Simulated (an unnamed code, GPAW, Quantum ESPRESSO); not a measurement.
# Angle-resolved view of monolayer T-MnCl2, part 3 of 8

Wanted: the bands by layer, the work function or ionisation potential, and valence spectra of monolayer T-MnCl2.

unnamed code, Quantum ESPRESSO 7.5 and GPAW 26.7.0; DFT, PBEsol, plane-wave PAW, default files, scalar-relativistic (the session's first sound run).

So far, gap on the k-mesh (eV): step 3 (relaxing the atoms) 1.43.

## Step 4: Layer-resolved bands, DOS and potential (continued)

Regions along c: top from 10.0 to 14.4 Å, middle from 8.4 to 9.6 Å.

States with weight above 0.08 nearest the zero at K of the zone, within the window kept, -5.9 to 5.7 eV (levels that the program groups as degenerate share a row):

| E (eV) | weight, total | weight, top | weight, middle | spin |
| --- | --- | --- | --- | --- |
| -3.88 | 1.00 | 0.39 | 0.04 | up |
| -3.82 | 2.00 | 0.44 | 0.80 | up |
| -3.61 | 1.00 | 0.39 | 0.04 | down |
| -3.04 | 2.00 | 0.59 | 0.41 | down |
| -1.98 | 1.00 | 0.02 | 0.80 | up |
| -1.64 | 2.00 | 0.10 | 1.64 | up |
| -0.34 | 2.00 | 0.27 | 1.21 | up |
| 2.15 | 1.00 | 0.04 | 0.75 | down |
| 2.34 | 2.00 | 0.07 | 1.69 | down |
| 3.13 | 2.00 | 0.13 | 1.51 | down |

States with weight above 0.08 nearest the zero at Γ of the zone, within the window kept, -5.9 to 5.7 eV (levels that the program groups as degenerate share a row):

| E (eV) | weight, total | weight, top | weight, middle | spin |
| --- | --- | --- | --- | --- |
| -2.70 | 1.00 | 0.30 | 0.14 | up |
| -2.53 | 1.00 | 0.30 | 0.14 | down |
| -2.27 | 2.00 | 0.77 | 0.10 | up |
| -2.20 | 2.00 | 0.04 | 1.70 | up |
| -2.09 | 2.00 | 0.77 | 0.09 | down |
| -1.75 | 1.00 | 0.09 | 0.61 | up |
| 0.00 | 2.00 | 0.43 | 1.01 | up |
| 1.84 | 2.00 | 0.07 | 1.59 | down |
| 2.10 | 1.00 | 0.10 | 0.59 | down |
| 3.06 | 2.00 | 0.23 | 1.44 | down |

States with weight above 0.08 nearest the zero at M of the zone, within the window kept, -5.9 to 5.7 eV (levels that the program groups as degenerate share a row):

| E (eV) | weight, total | weight, top | weight, middle | spin |
| --- | --- | --- | --- | --- |
| -3.10 | 1.00 | 0.33 | 0.13 | down |
| -3.07 | 1.00 | 0.35 | 0.09 | down |
| -2.21 | 1.00 | 0.06 | 0.70 | up |
| -1.86 | 1.00 | 0.00 | 0.94 | up |
| -1.70 | 1.00 | 0.02 | 0.86 | up |
| -0.12 | 1.00 | 0.11 | 0.62 | up |
| -0.08 | 1.00 | 0.20 | 0.52 | up |
| 1.43 | 1.00 | 0.09 | 0.65 | down |
| 2.47 | 1.00 | 0.01 | 0.93 | down |
| 2.53 | 1.00 | 0.02 | 0.84 | down |

The largest force component on a free atom is 0.022 eV/Å, so the atoms are at rest for these settings too.

## Step 5: Quantum ESPRESSO: self-consistent run

This step: DFT, PBEsol, plane waves, ultrasoft GBRV pseudopotentials, scalar-relativistic (Quantum ESPRESSO 7.5).

The main run's cell is run in Quantum ESPRESSO, with other potentials, to see which digits hang on the program.

scf.in

```
&control
  calculation = 'scf'
  prefix = 'pes'
  outdir = './tmp'
  pseudo_dir = './pp'
  tprnfor = .true.
/
&system
  ibrav = 0
  nat = 3
  ntyp = 2
  ecutwfc = 40.0
  ecutrho = 200.0
  occupations = 'smearing'
  nbnd = 24
  smearing = 'fd'
  degauss = 0.00147
  nspin = 2
  starting_magnetization(2) = 0.267
/
&electrons
  conv_thr = 3e-09
  mixing_beta = 0.3
  electron_maxstep = 120
  mixing_mode = 'local-TF'
/
ATOMIC_SPECIES
Cl 35.4500 cl_pbesol_v1.4.uspp.F.UPF
Mn 54.9380 mn_pbesol_v1.5.uspp.F.UPF
CELL_PARAMETERS angstrom
 3.591569938 0.000000000 -0.000000000
 -1.795784969 3.110390806 0.000000000
 -0.000000000 -0.000000000 17.911666667
ATOMIC_POSITIONS crystal
Cl 0.333333333 0.666666667 0.577842779
Mn 0.666666667 0.333333333 0.500000000
Cl 0.000000000 -0.000000000 0.422157221
K_POINTS automatic
12 12 1 0 0 0
```

On the command line:

```bash
$ OMP_NUM_THREADS=1 mpirun -n 4 pw.x -nk 4 -in scf.in > scf.out
```

Numbers of over 12 decimals in the logs are rounded to 6 here.

The log of the run:

```text
Program PWSCF v.7.5 starts

     This program is part of the open-source Quantum ESPRESSO suite
     for quantum simulation of materials; please cite
         "P. Giannozzi et al., J. Phys.:Condens. Matter 21 395502 (2009);
         "P. Giannozzi et al., J. Phys.:Condens. Matter 29 465901 (2017);
         "P. Giannozzi et al., J. Chem. Phys. 152 154105 (2020);
          URL
     in publications or presentations arising from this work. More details at

     Parallel version (MPI & OpenMP), running on       4 processor cores
     Number of MPI processes:                 4
     Threads/MPI process:                     1

     MPI processes distributed on     1 nodes
     7847 MiB available memory on the printing compute node when the environment starts

     Current dimensions of program PWSCF are:
     Max number of different atomic species (ntypx) = 10
     Max number of k-points (npk) =  40000
     Max angular momentum in pseudopotentials (lmaxx) =  4
     Message from routine setup:
     using ibrav=0 with symmetry is DISCOURAGED, use correct ibrav instead

     K-points division:     npool     =       4
     Subspace diagonalization in iterative solution of the eigenvalue problem:
     a serial algorithm will be used

     G-vector sticks info
     --------------------
     sticks:   dense  smooth     PW     G-vecs:    dense   smooth      PW
     Sum         649     511    151                64509    46307    7677

     Using Slab Decomposition

     bravais-lattice index     =            0
     lattice parameter (alat)  =       6.7871  a.u.
     unit-cell volume          =    1350.3050 (a.u.)^3
     number of atoms/cell      =            3
     number of atomic types    =            2
     number of electrons       =        29.00
     number of Kohn-Sham states=           24
     kinetic-energy cutoff     =      40.0000  Ry
     charge density cutoff     =     200.0000  Ry
     scf convergence threshold =      3.0E-09
     mixing beta               =       0.3000
     number of iterations used =            8  local-TF  mixing
     Exchange-correlation= SLA  PW   PSX  PSC
                           (   1   4  10   8   0   0   0)

     celldm(1)=   6.787084  celldm(2)=   0.000000  celldm(3)=   0.000000
     celldm(4)=   0.000000  celldm(5)=   0.000000  celldm(6)=   0.000000

     crystal axes: (cart. coord. in units of alat)
               a(1) = (   1.000000   0.000000  -0.000000 )
               a(2) = (  -0.500000   0.866025   0.000000 )
               a(3) = (  -0.000000  -0.000000   4.987141 )

     reciprocal axes: (cart. coord. in units 2 pi/alat)
               b(1) = (  1.000000  0.577350  0.000000 )
               b(2) = (  0.000000  1.154701  0.000000 )
               b(3) = (  0.000000  0.000000  0.200516 )

     PseudoPot. # 1 for Cl read from file:
     ./pp/cl_pbesol_v1.4.uspp.F.UPF
     Pseudo is Ultrasoft + core correction, Zval =  7.0
     Generated by new atomic code, or converted to UPF format
     Using radial grid of  909 points,  6 beta functions with:
                l(1) =   0
                l(2) =   0
                l(3) =   1
                l(4) =   1
                l(5) =   2
                l(6) =   2
     Q(r) pseudized with  8 coefficients,  rinner =    1.300   1.300   1.300
                                                       1.300   1.300

     PseudoPot. # 2 for Mn read from file:
     ./pp/mn_pbesol_v1.5.uspp.F.UPF
     Pseudo is Ultrasoft + core correction, Zval = 15.0
     Generated by new atomic code, or converted to UPF format
     Using radial grid of  859 points,  6 beta functions with:
                l(1) =   0
                l(2) =   0
                l(3) =   1
                l(4) =   1
                l(5) =   2
                l(6) =   2
     Q(r) pseudized with  8 coefficients,  rinner =    0.950   0.950   0.950
                                                       0.950   0.950

     atomic species   valence    mass     pseudopotential
     Cl                7.00    35.45000     Cl( 1.00)
     Mn               15.00    54.93800     Mn( 1.00)

     Starting magnetic structure
     atomic species   magnetization
     Cl              0.000
     Mn              0.267

     12 Sym. Ops., with inversion, found ( 6 have fractional translation)

   Cartesian axes

     site n.     atom                  positions (alat units)
         1        Cl     tau(   1) = (  -0.0000000   0.5773503   2.8817836  )
         2        Mn     tau(   2) = (   0.5000000   0.2886751   2.4935706  )
         3        Cl     tau(   3) = (   0.0000000   0.0000000   2.1053577  )

     number of k points=    19  Fermi-Dirac smearing, width (Ry)=  0.0015
                       cart. coord. in units 2pi/alat
        k(    1) = (   0.0000000   0.0000000   0.0000000), wk =   0.0069444
        k(    2) = (   0.0000000   0.0962250   0.0000000), wk =   0.0416667
        k(    3) = (   0.0000000   0.1924501   0.0000000), wk =   0.0416667
        k(    4) = (   0.0000000   0.2886751   0.0000000), wk =   0.0416667
        k(    5) = (   0.0000000   0.3849002   0.0000000), wk =   0.0416667
        k(    6) = (   0.0000000   0.4811252   0.0000000), wk =   0.0416667
        k(    7) = (   0.0000000  -0.5773503   0.0000000), wk =   0.0208333
        k(    8) = (   0.0833333   0.1443376   0.0000000), wk =   0.0416667
        k(    9) = (   0.0833333   0.2405626   0.0000000), wk =   0.0833333
        k(   10) = (   0.0833333   0.3367877   0.0000000), wk =   0.0833333
        k(   11) = (   0.0833333   0.4330127   0.0000000), wk =   0.0833333
        k(   12) = (   0.0833333   0.5292377   0.0000000), wk =   0.0833333
        k(   13) = (   0.1666667   0.2886751   0.0000000), wk =   0.0416667
        k(   14) = (   0.1666667   0.3849002   0.0000000), wk =   0.0833333
        k(   15) = (   0.1666667   0.4811252   0.0000000), wk =   0.0833333
        k(   16) = (   0.1666667   0.5773503   0.0000000), wk =   0.0416667
        k(   17) = (   0.2500000   0.4330127   0.0000000), wk =   0.0416667
        k(   18) = (   0.2500000   0.5292377   0.0000000), wk =   0.0833333
        k(   19) = (   0.3333333   0.5773503   0.0000000), wk =   0.0138889

     Dense  grid:    64509 G-vectors     FFT dimensions: (  36,  36, 160)

     Smooth grid:    46307 G-vectors     FFT dimensions: (  27,  27, 144)

     Check: negative core charge=   -0.000013
     Generating pointlists ...
     new r_m :   0.2870 (alat units)  1.9478 (a.u.) for type    1
[...]
ethr =  1.18E-09,  avg # of iterations =  2.4

     negative rho (up, down):  1.451E-02 1.470E-02

     total energy              =    -277.70900733 Ry
     estimated scf accuracy    <       0.00000070 Ry

     total magnetization       =     5.00 Bohr mag/cell
     absolute magnetization    =     5.00 Bohr mag/cell

     iteration # 11     ecut=    40.00 Ry     beta= 0.30
     Davidson diagonalization with overlap
     ethr =  1.18E-09,  avg # of iterations =  2.0

     negative rho (up, down):  1.451E-02 1.470E-02

     total energy              =    -277.70900744 Ry
     estimated scf accuracy    <       0.00000005 Ry

     total magnetization       =     5.00 Bohr mag/cell
     absolute magnetization    =     5.00 Bohr mag/cell

     iteration # 12     ecut=    40.00 Ry     beta= 0.30
     Davidson diagonalization with overlap
     ethr =  1.88E-10,  avg # of iterations =  1.1

     negative rho (up, down):  1.449E-02 1.468E-02

     total energy              =    -277.70900744 Ry
     estimated scf accuracy    <       0.00000003 Ry

     total magnetization       =     5.00 Bohr mag/cell
     absolute magnetization    =     5.00 Bohr mag/cell

     iteration # 13     ecut=    40.00 Ry     beta= 0.30
     Davidson diagonalization with overlap
     ethr =  1.12E-10,  avg # of iterations =  2.0

     negative rho (up, down):  1.449E-02 1.468E-02

     total energy              =    -277.70900745 Ry
     estimated scf accuracy    <          7.1E-09 Ry

     total magnetization       =     5.00 Bohr mag/cell
     absolute magnetization    =     5.00 Bohr mag/cell

     iteration # 14     ecut=    40.00 Ry     beta= 0.30
     Davidson diagonalization with overlap
     ethr =  2.46E-11,  avg # of iterations =  2.0

     negative rho (up, down):  1.449E-02 1.469E-02

     Magnetic moment per site  (integrated on atomic sphere of radius R)
     atom   1 (R=0.287)  charge=  5.5005  magn=  0.1261
     atom   2 (R=0.287)  charge= 13.0411  magn=  4.3215
     atom   3 (R=0.287)  charge=  5.5005  magn=  0.1261

     End of self-consistent calculation

 ------ SPIN UP ------------

          k = 0.0000 0.0000 0.0000 (  5781 PWs)   bands (ev):

   -83.0873 -51.9596 -51.9524 -51.9524 -18.1687 -17.4536  -7.6920  -6.5578
    -6.5578  -4.9849  -4.5628  -4.5628  -4.5012  -4.5012  -4.0459  -2.2976
    -2.2976   1.4015   2.6244   3.0598   3.3071   4.3146   5.1788   6.1035

          k = 0.0000 0.0962 0.0000 (  5735 PWs)   bands (ev):

   -83.0873 -51.9595 -51.9530 -51.9526 -18.1269 -17.4392  -7.6385  -6.6588
    -6.5408  -5.0525  -4.9083  -4.8584  -4.3790  -4.2422  -3.9251  -2.4529
    -2.3309   1.6483   2.9134   3.1665   3.4301   4.3811   5.2526   5.8275

          k = 0.0000 0.1925 0.0000 (  5728 PWs)   bands (ev):

   -83.0872 -51.9593 -51.9548 -51.9530 -18.0089 -17.4004  -7.4999  -6.8790
    -6.4972  -5.7566  -5.1648  -4.8274  -4.3823  -4.0491  -3.8106  -2.7251
    -2.3978   2.2423   3.4056   3.4877   3.8687   4.5083   5.3413   5.6242

          k = 0.0000 0.2887 0.0000 (  5762 PWs)   bands (ev):

   -83.0870 -51.9590 -51.9571 -51.9536 -17.8362 -17.3501  -7.4002  -7.1008
    -6.4486  -6.3520  -5.4061  -4.9625  -4.4127  -3.9903  -3.8024  -2.7972
    -2.4353   2.8279   3.4897   3.9835   4.3013   4.9250   5.5390   6.0446

          k = 0.0000 0.3849 0.0000 (  5774 PWs)   bands (ev):

   -83.0869 -51.9595 -51.9586 -51.9542 -17.6438 -17.3080  -7.6674  -7.2036
    -6.4777  -6.4239  -5.5467  -5.2824  -4.4508  -4.0429  -3.8661  -2.6549
    -2.4231   2.8084   3.4724   4.6203   4.8283   5.4493   5.9063   6.4336

          k = 0.0000 0.4811 0.0000 (  5790 PWs)   bands (ev):

   -83.0868 -51.9612 -51.9584 -51.9546 -17.4743 -17.2974  -8.0246  -7.2418
[...]
k = 0.0000-0.5774 0.0000 (  5794 PWs)   bands (ev):

[...]
k = 0.0833 0.1443 0.0000 (  5755 PWs)   bands (ev):

[...]
k = 0.0833 0.2406 0.0000 (  5751 PWs)   bands (ev):

[...]
k = 0.0833 0.3368 0.0000 (  5773 PWs)   bands (ev):

[...]
k = 0.0833 0.4330 0.0000 (  5770 PWs)   bands (ev):

[...]
k = 0.0833 0.5292 0.0000 (  5786 PWs)   bands (ev):

[...]
k = 0.1667 0.2887 0.0000 (  5765 PWs)   bands (ev):

[...]
k = 0.1667 0.3849 0.0000 (  5762 PWs)   bands (ev):

[...]
k = 0.1667 0.4811 0.0000 (  5771 PWs)   bands (ev):

[...]
k = 0.1667 0.5774 0.0000 (  5778 PWs)   bands (ev):

[...]
k = 0.2500 0.4330 0.0000 (  5763 PWs)   bands (ev):

[...]
------ SPIN DOWN ----------

[...]
k = 0.0000-0.5774 0.0000 (  5794 PWs)   bands (ev):

[...]
k = 0.0833 0.5292 0.0000 (  5786 PWs)   bands (ev):

[...]
k = 0.1667 0.2887 0.0000 (  5765 PWs)   bands (ev):

[...]
k = 0.1667 0.3849 0.0000 (  5762 PWs)   bands (ev):

[...]
k = 0.1667 0.4811 0.0000 (  5771 PWs)   bands (ev):

[...]
k = 0.1667 0.5774 0.0000 (  5778 PWs)   bands (ev):

[...]
k = 0.2500 0.4330 0.0000 (  5763 PWs)   bands (ev):

[...]
-6.2026  -5.6117  -5.5742  -5.0854  -0.2117  -0.0980   0.2338   0.7381
     1.0314   4.4941   5.1344   5.3373   5.9219   6.5912   6.6662   6.9104

          k = 0.2500 0.5292 0.0000 (  5769 PWs)   bands (ev):

   -78.0743 -47.0651 -47.0613 -47.0500 -17.1448 -17.0761  -7.1798  -6.7815
    -6.4218  -5.7834  -5.4253  -5.2396  -0.2197   0.0563   0.1807   0.8018
     1.0078   4.4628   5.3095   5.7735   6.5962   6.9622   7.0134   7.1427

          k = 0.3333 0.5774 0.0000 (  5769 PWs)   bands (ev):

   -78.0743 -47.0635 -47.0635 -47.0500 -17.0939 -17.0939  -6.9834  -6.7412
    -6.7412  -5.8951  -5.3295  -5.3295  -0.0962   0.0892   0.0892   0.8902
     0.8902   4.5927   5.6931   5.6931   6.8289   6.9579   7.1636   7.1636

     the Fermi energy is    -1.7853 ev

!    total energy              =    -277.70900745 Ry
     estimated scf accuracy    <          1.5E-09 Ry
     smearing contrib. (-TS)   =      -0.00000000 Ry
     internal energy E=F+TS    =    -277.70900745 Ry

     The total energy is F=E-TS. E is the sum of the following terms:
     one-electron contribution =   -1080.75193439 Ry
     hartree contribution      =     540.96439546 Ry
     xc contribution           =     -45.23442578 Ry
     ewald contribution        =     307.31295726 Ry

     total magnetization       =     5.00 Bohr mag/cell
     absolute magnetization    =     5.00 Bohr mag/cell

     convergence has been achieved in  14 iterations

     negative rho (up, down):  1.449E-02 1.469E-02

     Forces acting on atoms (cartesian axes, Ry/au):

     atom    1 type  1   force =     0.00000000   -0.00000000    0.00100798
     atom    2 type  2   force =     0.00000000    0.00000000    0.00000000
     atom    3 type  1   force =     0.00000000    0.00000000   -0.00100798

     Total force =     0.001426     Total SCF correction =     0.000010

     XML data file, charge density, pseudopotentials, collected wavefunctions

     Called by init_run:

     Called by electrons:

     Called by c_bands:

     Called by *egterg:

     Called by h_psi:

     General routines

     Parallel routines

=------------------------------------------------------------------------------=
   JOB DONE.
=------------------------------------------------------------------------------=
```

Hardware: 4 MPI ranks of Arm Neoverse V1, shared host.

This step gave:

```
free energy            : -3778.4235 eV
Fermi energy           : -1.785 eV
absolute magnetization : 5 μB
magnetization          : 5 μB
site moments           : 0.1261, 4.322, 0.1261 μB
gap on the k-mesh      : 1.467 eV
```

The cell carries a net spin moment of 5.00 μB and an absolute one of 5.00 μB.

## Step 6: Quantum ESPRESSO: planar potential

pp.x writes the bare plus Hartree potential and average.x takes its planar mean, whose flat part in the vacuum is the vacuum level.

pp.in

```
&inputpp
  prefix = 'pes'
  outdir = './tmp'
  filplot = 'v.dat'
  plot_num = 11
/
```

average.in

```
1
v.dat
1.0
400
3
3.779
```

On the command line:

```bash
$ OMP_NUM_THREADS=1 pp.x -in pp.in > pp.out
$ OMP_NUM_THREADS=1 average.x < average.in > average.out
```

The log of the run:

```text
[banner, memory and clock lines left out]
Program POST-PROC v.7.5 starts

          URL

     ./tmp/pes.save/

     IMPORTANT: XC functional enforced from input :
     Exchange-correlation= PBESOL
                           (   1   4  10   8   0   0   0)
     Any further DFT definition will be discarded
     Please, verify this is what you really want

     G-vector sticks info

     Check: negative core charge=   -0.000013

     negative rho (up, down):  1.449E-02 1.469E-02

     Calling punch_plot, plot_num =  11
     Writing data to file  v.dat
     Message from routine chdens:
     namelist plot not found or invalid, exiting
```

This step gave:

```
ionisation potential, upper face                                    : 6.082 eV
upper vacuum level less the lowest empty level (Kohn–Sham affinity) : 4.614 eV
ionisation potential, lower face                                    : 6.082 eV
```

From the valence-band maximum. Planar mean, electrostatic potential against z:

| z (Å) | planar mean, electrostatic potential (eV) |
| --- | --- |
| 0.0 | 6.08 |
| 0.5 | 6.08 |
| 1.0 | 6.08 |
| 1.5 | 6.08 |
| 2.0 | 6.08 |
| 2.5 | 6.08 |
| 3.0 | 6.08 |
| 3.5 | 6.08 |
| 4.0 | 6.08 |
| 4.5 | 6.08 |
| 5.0 | 6.07 |
| 5.5 | 6.04 |
| 6.0 | 5.88 |
| 6.5 | 4.96 |
| 7.0 | -0.00528 |
| 7.5 | -10.9 |
| 8.0 | -5.66 |
| 8.5 | -6.22 |
| 9.0 | -13.6 |
| 9.5 | -4.68 |
| 10.0 | -7.30 |
| 10.5 | -9.78 |
| 11.0 | 1.54 |
| 11.5 | 5.25 |
| 12.0 | 5.93 |
| 12.5 | 6.05 |
| 13.0 | 6.08 |
| 13.5 | 6.08 |
| 14.0 | 6.08 |
| 14.5 | 6.08 |
| 15.0 | 6.08 |
| 15.5 | 6.08 |
| 16.0 | 6.08 |
| 16.5 | 6.08 |
| 17.0 | 6.08 |
| 17.5 | 6.08 |

(Part 3 of 8 ends here.)

[Logs are printed without paths, hosts, clocks, repeated set-up lines and the standing remarks that a program may print on its own settings, such as how far it seeks lower states.]

[Hosts, paths, dates, database ids (printed as entryN), source tags and the programs' standing remarks are cut or masked in the printed files.]

[Maps of the electrostatic potential energy from the unnamed code leave out the sawtooth potential of an applied field or a dipole correction, so their vacuum need not be flat; work functions include it.]
